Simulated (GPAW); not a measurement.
Consider LiAl3 (Pm-3m).

```xyz
4
Lattice="3.9958 0.0000 0.0000 0.0000 3.9958 0.0000 0.0000 0.0000 3.9958" Properties=species:S:1:pos:R:3 pbc="T T T"
Al    0.0000    1.9979    1.9979
Al    1.9979    0.0000    1.9979
Al    1.9979    1.9979    0.0000
Li    0.0000    0.0000    0.0000
```

Absorber: atom 4, with 12 Al at 2.83 Å (cuboctahedral, site symmetry m-3m). Method: GPAW, LDA, excited-electron core hole (neutral cell), 16-atom cell with 6.9 Å between holes, 6×6×6 k points, dipole transitions, Gaussian full width 0.9 eV up to 4 eV, rising linearly to 3.5 eV at 25 eV.

Predict the near-edge structure at the Li K edge.

Main maxima up to 24 eV above the zero (height): 2.2 eV (1.30), 4.0 eV (1.20), 6.6 eV (1.58) and 12.9 eV (1.16). A K edge sees empty p states on the absorber. The total-energy difference is 56.87 eV. One term is added: -3.34 eV, since the hole is spin-paired here and a spin-polarised one costs that much less in the free atom (computed apart). The photon energy is then 53.53 eV. The tabulated edge of the element is 54.7 eV. The functional leaves an error in such absolute values: in the free atom LDA prices this hole 1.0 eV below PBE (computed apart), and PBE is itself good to a few eV.

The Li K spectrum (energy from the lowest empty level; intensity scaled to a mean of 1 over the first 20 eV):

```csv
E (eV),intensity
-2.0,0.00
-1.4,0.00
-0.8,0.01
-0.2,0.16
0.4,0.58
1.0,0.79
1.6,1.01
2.2,1.30
2.8,0.92
3.4,0.87
4.0,1.20
4.6,0.89
5.2,0.94
5.8,1.37
6.4,1.57
7.0,1.56
7.6,1.47
8.2,1.35
8.8,1.23
9.4,1.09
10.0,0.95
10.6,0.88
11.2,0.92
11.8,1.03
12.4,1.13
13.0,1.16
13.6,1.10
14.2,1.03
14.8,1.01
15.4,1.01
16.0,0.98
16.6,0.89
17.2,0.77
17.8,0.65
18.4,0.56
19.0,0.49
19.6,0.44
20.2,0.38
20.8,0.34
21.4,0.31
22.0,0.29
22.6,0.29
23.2,0.29
23.8,0.30
24.4,0.30
25.0,0.30
25.6,0.30
26.2,0.30
26.8,0.31
27.4,0.32
28.0,0.32
28.6,0.34
29.2,0.37
29.8,0.42
```

The structure is a computed Materials Project entry and may be a hypothetical form.

Wall times of the underlying runs (GPAW, LDA, LiAl3, cutoff 500 eV), all on 4 MPI ranks of Arm Neoverse V2, shared host:

| run | atoms | k-mesh | spectrum's k-mesh | empty bands | core hole | wall time |
| --- | --- | --- | --- | --- | --- | --- |
| SCF | 4 | 6×6×6 | – | – | – | 3.3 s |
| core-level spectrum | 16 | 5×5×5 | 6×6×6 | 154 | XCH | 2.3 min |

[Banner, clock and machine lines of the logs are left out without a mark of their own.]

[Logs are printed without paths, hosts, clocks, repeated set-up lines and the standing remarks that a program may print on its own settings, such as how far it seeks lower states.]

[Hosts, paths, dates, database ids (printed as entryN), source tags and the programs' standing remarks are cut or masked in the printed files.]

[Lists of maxima count a maximum above −3 eV only where it reaches 4 % of the highest in the window and stands out from its surroundings by 2 % of it (1.5 % where it reaches 55 %); shoulders and weaker maxima are passed over, and of the rest the first, up to two pre-edge ones and the few strongest are named.]
